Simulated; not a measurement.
# MoSe2: convergence and level of theory in optics

How far do the settings move the optical read-outs of MoSe2? The cell comes from an older database entry, whose edges can differ from later determinations, mostly by under a per cent.

Method: DFT, PBE, plane-wave PAW, default files, scalar-relativistic, independent-particle optical response without local fields.

Report form: the programs' logs are mostly left out.

The database entry behind the starting cell has ideal inner coordinates that were not refined, so it need not match the best structure at ambient conditions.

In doubt: masses and optical values from hybrid runs of this build are listed as unsure, which bears on optical spectra.

## Step 1: Set-up

Symmetry: P6_3/mmc, No. 194, hexagonal system. The conventional cell has a = 3.288 Å, b = 3.288 Å, c = 12.900 Å, α = 90.00°, β = 90.00°, γ = 120.00°. Nearest to Mo lie 6 Se at 2.49 Å. Se has 3 Mo at 2.49 Å nearest. Farther neighbours and most contacts between anions are not listed.

Coordinates:

```cif
data_structure
_symmetry_space_group_name_H-M 'P 1'
_symmetry_Int_Tables_number 1
_cell_length_a 3.2880
_cell_length_b 3.2880
_cell_length_c 12.9000
_cell_angle_alpha 90.000
_cell_angle_beta 90.000
_cell_angle_gamma 120.000
_cell_volume 120.78
loop_
_atom_site_label
_atom_site_type_symbol
_atom_site_fract_x
_atom_site_fract_y
_atom_site_fract_z
_atom_site_occupancy
Mo1 Mo 0.66667 0.33333 0.75000 1
Mo2 Mo 0.33333 0.66667 0.25000 1
Se3 Se 0.66667 0.33333 0.37500 1
Se4 Se 0.33333 0.66667 0.87500 1
Se5 Se 0.66667 0.33333 0.12500 1
Se6 Se 0.33333 0.66667 0.62500 1
```

## Step 2: Spectrum

With the density converged, the vertical transitions are summed over the zone.

input.yaml reads:

```yaml
crystal:
  lattice:
    - [3.288, 0.0, 0.0]
    - [-1.644, 2.8474915276, 0.0]
    - [0.0, 0.0, 12.9]
  atoms:
    - { symbol: Mo, position: [0.6666666667, 0.3333333333, 0.75] }
    - { symbol: Mo, position: [0.3333333333, 0.6666666667, 0.25] }
    - { symbol: Se, position: [0.6666666667, 0.3333333333, 0.375] }
    - { symbol: Se, position: [0.3333333333, 0.6666666667, 0.875] }
    - { symbol: Se, position: [0.6666666667, 0.3333333333, 0.125] }
    - { symbol: Se, position: [0.3333333333, 0.6666666667, 0.625] }
kpoints:
  mp_grid: { grid: [8, 8, 2] }
scf:
  occupations: { method: fixed }
hamiltonian:
  xc: pbe
  pseudopotentials: { kind: paw }
output:
  optics:
    e_range: [0, 20]
    de: 0.05
    sigma: 0.1
    nscf_kmesh: { grid: [9, 9, 2] }
    bands: { spectra_wanted_up_to: 20 }
```

Command:

```console
> dft run input.yaml --threads 4 --pin off --max-ram 8192MiB --backend cpu --events-out ev --progress --plain --runs-dir out
```

It took 2.3 min on 4 threads of Arm Neoverse V2, shared host; peak memory 1.7 GiB; 8.9 min of CPU time.

Read-outs, printed or worked out from the files:

- electronic dielectric constant ε∞, mean over x, y and z (by symmetry where fewer were run): 15.03
- absorption onset, first axis (α over 10⁴ cm⁻¹, or the direct gap if that lies higher): 1.377 eV
- main peak of Im epsilon, first axis: 2.772 eV
- photocurrent from vertical transitions in a film 500 nm thick on a perfect mirror (two passes), AM1.5G, no front reflection, all carriers collected: 33.69 mA/cm²
- least direct gap on the mesh: 1.377 eV
- bands summed: 112
- spectra valid up to: 30.32 eV
- program's estimate of the k-sum error in Im epsilon: 0.06 %
- electrons in the f-sum: 47.69

The Im ε has structure finer than the step of the table below, so its rows give means over 0.5 eV, whole bins alone (the curve runs from 0 to 20 eV). Peaks (eV: height): E ∥ x or y 2.75: 29.5, 4.20: 20.2, 9.90: 6.32; E ∥ z 2.40: 8.32, 4.75: 24.9, 5.45: 19.8, 8.80: 10.1.

The Im ε by photon energy; means over each step:

| photon energy (eV) | E ∥ x or y | E ∥ z |
| --- | --- | --- |
| 0.5 | 0 | 0 |
| 1.0 | 0.00555 | 0 |
| 1.5 | 5.02 | 0.00564 |
| 2.0 | 10.1 | 1.03 |
| 2.5 | 25.5 | 6.73 |
| 3.0 | 24.7 | 5.65 |
| 3.5 | 15.2 | 5.69 |
| 4.0 | 16.3 | 6.87 |
| 4.5 | 15.0 | 14.2 |
| 5.0 | 11.7 | 19.5 |
| 5.5 | 9.48 | 17.1 |
| 6.0 | 8.30 | 8.69 |
| 6.5 | 5.55 | 5.92 |
| 7.0 | 3.91 | 6.60 |
| 7.5 | 3.10 | 6.66 |
| 8.0 | 1.95 | 6.23 |
| 8.5 | 2.70 | 8.70 |
| 9.0 | 3.69 | 8.63 |
| 9.5 | 4.89 | 6.76 |
| 10.0 | 5.96 | 6.02 |
| 10.5 | 4.91 | 4.67 |
| 11.0 | 4.52 | 4.64 |
| 11.5 | 3.72 | 3.40 |
| 12.0 | 2.78 | 2.50 |
| 12.5 | 2.48 | 1.97 |
| 13.0 | 2.42 | 1.83 |
| 13.5 | 2.05 | 1.99 |
| 14.0 | 2.17 | 2.82 |
| 14.5 | 1.76 | 1.72 |
| 15.0 | 1.62 | 1.77 |
| 15.5 | 1.27 | 1.26 |
| 16.0 | 1.12 | 0.872 |
| 16.5 | 1.06 | 0.658 |
| 17.0 | 0.899 | 0.670 |
| 17.5 | 0.707 | 0.449 |
| 18.0 | 0.589 | 0.436 |
| 18.5 | 0.534 | 0.376 |
| 19.0 | 0.464 | 0.382 |
| 19.5 | 0.394 | 0.400 |

## Step 3: Base functional on a coarse mesh, 6×6×2

A hybrid is affordable only on a coarse mesh and without interpolation, so the base functional is run as a yardstick in that way too.

input.yaml, the sections that differ from step 2:

```yaml
kpoints:
  mp_grid: { grid: [5, 5, 1] }
scf:
  occupations: { method: fixed }
  n_extra_bands: 20
output:
  optics:
    e_range: [0, 12]
    de: 0.05
    sigma: 0.2
    nscf_kmesh: { grid: [6, 6, 2] }
    kdotp_interpolation: "off"
    bands: scf
# crystal, hamiltonian: as in step 2
```

Run time: 3.1 s. Hardware: 4 threads; peak memory 0.44 GiB; 10 s of CPU time.

Read-outs, printed or worked out from the files:

| Quantity | Value |
| --- | --- |
| electronic dielectric constant ε∞, mean over x, y and z (by symmetry where fewer were run) | 15.26 |
| centre of weight of the strongest loss peak in the window | 8.267 eV |
| bands summed | 66 |
| spectra valid up to | 11.52 eV |
| electrons in the f-sum | 37.98 |

The sum runs over mesh points 0.37 Å⁻¹ apart with no interpolation, so peaks are partly noise of the mesh, and static values can be far off.

The runs together, line E ∥ x or y. Table of Im ε, E ∥ x or y by photon energy; read off at these points:

| photon energy (eV) | base run | base functional on a coarse mesh, 6×6×2 |
| --- | --- | --- |
| 0.50 | 0 | 0 |
| 1.00 | 0 | 0.161 |
| 1.50 | 5.90 | 14.4 |
| 2.00 | 8.18 | 3.24 |
| 2.50 | 26.1 | 26.7 |
| 2.75 | 29.5 | 28.4 |
| 3.00 | 25.7 | 30.3 |
| 3.50 | 14.3 | 11.6 |
| 4.00 | 14.4 | 13.6 |
| 4.20 | 20.2 | 14.3 |
| 4.50 | 14.6 | 12.2 |
| 4.85 | 12.1 | 19.4 |
| 5.00 | 12.3 | 15.4 |
| 5.50 | 9.41 | 8.62 |
| 6.00 | 8.29 | 8.00 |
| 6.50 | 5.30 | 6.33 |
| 7.00 | 3.65 | 2.11 |
| 7.50 | 3.15 | 2.83 |
| 8.00 | 1.86 | 2.77 |
| 8.50 | 2.73 | 3.56 |
| 9.00 | 3.65 | 2.91 |
| 9.50 | 4.79 | 5.21 |
| 9.90 | 6.32 | 6.11 |
| 10.00 | 6.20 | 5.03 |
| 10.50 | 4.97 | 5.45 |
| 11.00 | 4.75 | 3.87 |
| 11.50 | 3.76 | 3.24 |
| 12.00 | 2.72 | - |
| 12.50 | 2.51 | - |
| 13.00 | 2.43 | - |
| 13.50 | 2.04 | - |
| 14.00 | 2.30 | - |
| 14.50 | 1.78 | - |
| 15.00 | 1.69 | - |
| 15.50 | 1.27 | - |
| 16.00 | 1.14 | - |
| 16.50 | 1.08 | - |
| 17.00 | 0.900 | - |
| 17.50 | 0.700 | - |
| 18.00 | 0.589 | - |
| 18.50 | 0.535 | - |
| 19.00 | 0.464 | - |
| 19.50 | 0.392 | - |
| 20.00 | 0.337 | - |

ε∞ goes from 15.0 to 15.3 and the least direct gap stays at 1.38 eV, in 2.3 % of the base run's time. The lines are 0.2 eV wide here and 0.1 eV there, which moves peaks by itself. This run lacks the estimate for the higher bands; the summed bands alone gave 15.0 in the other.

## Step 4: Hybrid HSE06

With a share of exact exchange the empty bands move up; the electron-hole attraction is still left out at this level.

This step: DFT, HSE06, plane-wave PAW, default files, scalar-relativistic, independent-particle optical response without local fields.

Changes to input.yaml since step 3:

```diff
@@ -18,3 +18,3 @@
 hamiltonian:
-  xc: pbe
+  xc: hse06
   pseudopotentials: { kind: paw }
@@ -26,3 +26,2 @@
     nscf_kmesh: { grid: [6, 6, 2] }
-    kdotp_interpolation: "off"
     bands: scf
```

Elapsed: 13 min, on 4 threads; peak memory 1.3 GiB; 46 min of CPU time.

This step gave:

| Item | Value |
| --- | --- |
| electronic dielectric constant ε∞, mean over x, y and z (by symmetry where fewer were run) | 11.94 |
| least direct gap on the mesh | 1.800 eV |
| spectra valid up to | 8.028 eV |
| electrons in the f-sum | 42.70 |

The sum runs over mesh points 0.37 Å⁻¹ apart with no interpolation, so peaks are partly noise of the mesh, and static values can be far off.

The runs together, line E ∥ x or y. The Im ε, E ∥ x or y by photon energy; read off at these points:

| photon energy (eV) | yardstick | hybrid HSE06 |
| --- | --- | --- |
| 0.750 | 2.6e-4 | 0 |
| 1.000 | 0.161 | 0 |
| 1.250 | 5.68 | 0.00239 |
| 1.450 | 14.7 | 0.247 |
| 1.500 | 14.4 | 0.589 |
| 1.750 | 2.73 | 9.09 |
| 2.000 | 3.24 | 10.9 |
| 2.250 | 14.8 | 0.959 |
| 2.500 | 26.7 | 0.624 |
| 2.750 | 28.4 | 7.59 |
| 2.950 | 30.4 | 16.3 |
| 3.000 | 30.3 | 17.8 |
| 3.250 | 21.3 | 20.2 |
| 3.500 | 11.6 | 23.5 |
| 3.750 | 15.3 | 23.7 |
| 4.000 | 13.6 | 18.5 |
| 4.250 | 13.7 | 10.4 |
| 4.500 | 12.2 | 10.5 |
| 4.750 | 18.5 | 11.9 |
| 4.850 | 19.4 | 11.9 |
| 5.000 | 15.4 | 13.9 |
| 5.250 | 8.92 | 9.49 |
| 5.500 | 8.62 | 10.9 |
| 5.750 | 8.38 | 15.3 |
| 5.850 | 8.00 | 16.5 |
| 6.000 | 8.00 | 14.3 |
| 6.250 | 8.78 | 8.22 |
| 6.500 | 6.33 | 7.29 |
| 6.750 | 3.86 | 7.72 |
| 7.000 | 2.11 | 7.29 |
| 7.250 | 3.64 | 7.70 |
| 7.500 | 2.83 | 8.00 |
| 7.750 | 2.23 | 3.75 |
| 8.000 | 2.77 | 3.05 |
| 8.250 | 3.57 | - |
| 8.500 | 3.56 | - |
| 8.750 | 2.14 | - |
| 9.000 | 2.91 | - |
| 9.250 | 3.64 | - |
| 9.500 | 5.21 | - |
| 9.750 | 7.31 | - |
| 10.000 | 5.03 | - |
| 10.250 | 4.21 | - |
| 10.500 | 5.45 | - |
| 10.750 | 5.15 | - |
| 11.000 | 3.87 | - |
| 11.250 | 3.25 | - |
| 11.500 | 3.24 | - |

Against “base functional on a coarse mesh, 6×6×2”: ε∞ goes from 15.3 to 11.9 and the least direct gap goes from 1.38 to 1.80 eV, at 245 times that run's time.

## Step 5: Functional LDA

Another local or semilocal functional on the same cell shows how much of the result is the choice of functional.

This step: DFT, LDA, plane-wave PAW, default files, scalar-relativistic, independent-particle optical response without local fields.

Changes to input.yaml since step 4:

```diff
@@ -13,8 +13,7 @@
 kpoints:
-  mp_grid: { grid: [5, 5, 1] }
+  mp_grid: { grid: [8, 8, 2] }
 scf:
   occupations: { method: fixed }
-  n_extra_bands: 20
 hamiltonian:
-  xc: hse06
+  xc: lda
   pseudopotentials: { kind: paw }
@@ -22,6 +21,6 @@
   optics:
-    e_range: [0, 12]
+    e_range: [0, 20]
     de: 0.05
-    sigma: 0.2
-    nscf_kmesh: { grid: [6, 6, 2] }
-    bands: scf
+    sigma: 0.1
+    nscf_kmesh: { grid: [9, 9, 2] }
+    bands: { spectra_wanted_up_to: 20 }
```

It took 2.3 min on 4 threads; peak memory 1.7 GiB.

This step gave:

| Quantity | Value |
| --- | --- |
| electronic dielectric constant ε∞, mean over x, y and z (by symmetry where fewer were run) | 15.32 |
| absorption onset, first axis (α over 10⁴ cm⁻¹, or the direct gap if that lies higher) | 1.373 eV |
| main peak of Im epsilon, first axis | 2.744 eV |
| photocurrent from vertical transitions in a film 500 nm thick on a perfect mirror (two passes), AM1.5G, no front reflection, all carriers collected | 33.81 mA/cm² |
| least direct gap on the mesh | 1.373 eV |
| bands summed | 112 |
| spectra valid up to | 30.22 eV |
| program's estimate of the k-sum error in Im epsilon | 0.05 % |
| electrons in the f-sum | 47.68 |

The Im ε, E ∥ x or y has structure finer than the step of the table below, so its rows give means over 1 eV, whole bins alone (the curve runs from 0 to 20 eV). Peaks (eV: height): base run 2.8: 29.5, 4.2: 20.2, 9.9: 6.32; functional LDA 2.8: 29.7, 4.2: 20.5, 9.8: 6.17.

The runs together, line E ∥ x or y. Table of Im ε, E ∥ x or y by photon energy; means over each step:

| photon energy (eV) | base run | functional LDA |
| --- | --- | --- |
| 1 | 0.553 | 0.557 |
| 2 | 13.1 | 13.8 |
| 3 | 22.9 | 23.0 |
| 4 | 16.1 | 16.4 |
| 5 | 11.8 | 11.8 |
| 6 | 7.89 | 7.85 |
| 7 | 4.08 | 4.01 |
| 8 | 2.23 | 2.35 |
| 9 | 3.76 | 3.92 |
| 10 | 5.50 | 5.37 |
| 11 | 4.46 | 4.36 |
| 12 | 2.89 | 2.75 |
| 13 | 2.37 | 2.31 |
| 14 | 2.05 | 2.01 |
| 15 | 1.57 | 1.55 |
| 16 | 1.12 | 1.12 |
| 17 | 0.903 | 0.899 |
| 18 | 0.594 | 0.593 |
| 19 | 0.464 | 0.461 |

ε∞ goes from 15.0 to 15.3, the least direct gap goes from 1.38 to 1.37 eV, the onset goes from 1.38 to 1.37 eV and the main peak goes from 2.77 to 2.74 eV, at about the same cost.

## Step 6: Spin-orbit coupling

Spin-orbit coupling splits p, d and f bands, most on heavy atoms, and doubles the states to solve for.

This step: DFT, PBE, plane-wave PAW, default files, with spin-orbit coupling, independent-particle optical response without local fields.

Changes to input.yaml since step 5:

```diff
@@ -17,4 +17,7 @@
 hamiltonian:
-  xc: lda
-  pseudopotentials: { kind: paw }
+  xc: pbe
+  pseudopotentials: { kind: paw_fr }
+magnetization:
+  noncollinear: true
+  spin_orbit: true
 output:
```

Elapsed: 14 min, on 4 threads; peak memory 4.3 GiB.

The run was cut off at the time limit after its SCF cycle had converged; no result of it is taken.

## Step 7: Cost and result

Missteps, static runs and runs along another axis are left out of this table.

Times are for 4 threads of Arm Neoverse V2, shared host. Results by setting:

| no. | run | electronic dielectric constant ε∞, mean over x, y and z (by symmetry where fewer were run) | least direct gap on the mesh (eV) | time | memory (GiB) |
| --- | --- | --- | --- | --- | --- |
| 1 | spectrum | 15.03 | 1.377 | 2.3 min | 1.7 |
| 2 | base functional on a coarse mesh, 6×6×2 (k not converged) | 15.26 | 1.377 | 3.1 s | 0.44 |
| 3 | hybrid HSE06 (k not converged) | 11.94 | 1.800 | 13 min | 1.3 |
| 4 | functional LDA | 15.32 | 1.373 | 2.3 min | 1.7 |

## Step 8: Summary of results

| Item | Value |
| --- | --- |
| electronic dielectric constant ε∞, mean over x, y and z (by symmetry where fewer were run) (independent particles) | 15.0 |
| absorption onset, first axis (α over 10⁴ cm⁻¹, or the direct gap if that lies higher) | 1.38 eV |
| main peak of Im epsilon, first axis | 2.77 eV |
| photocurrent from vertical transitions in a film 500 nm thick on a perfect mirror (two passes), AM1.5G, no front reflection, all carriers collected | 33.7 mA/cm² |

What this shows: ε∞ moves most in “hybrid HSE06, against base functional on a coarse mesh, 6×6×2” (-22 %) and “functional LDA” (+2 %). Lines 0.1 eV wide carry a tail of absorption under the direct gap, past the threshold already at 1.33 eV. Across the runs of step 7 the electronic dielectric constant ε∞, mean over x, y and z (by symmetry where fewer were run) runs from 11.9 (hybrid HSE06 (k not converged)) to 15.3 (functional LDA), while the wall time spans a factor of 245. Excitons and phonon-assisted transitions are missing, and so are local fields; PBE gaps are as a rule too small, which pulls the onset down and ε∞ up. In the base run ε includes the program's bounded estimate of what the bands above those summed add. Besides steps told in other documents, this task had 1 step that ran out of time; those not told in a step above aren't shown.

[Logs are printed without paths, hosts, clocks, repeated set-up lines and the standing remarks that a program may print on its own settings, such as how far it seeks lower states.]

[Hosts, paths, dates, database ids (printed as entryN), source tags and the programs' standing remarks are cut or masked in the printed files.]
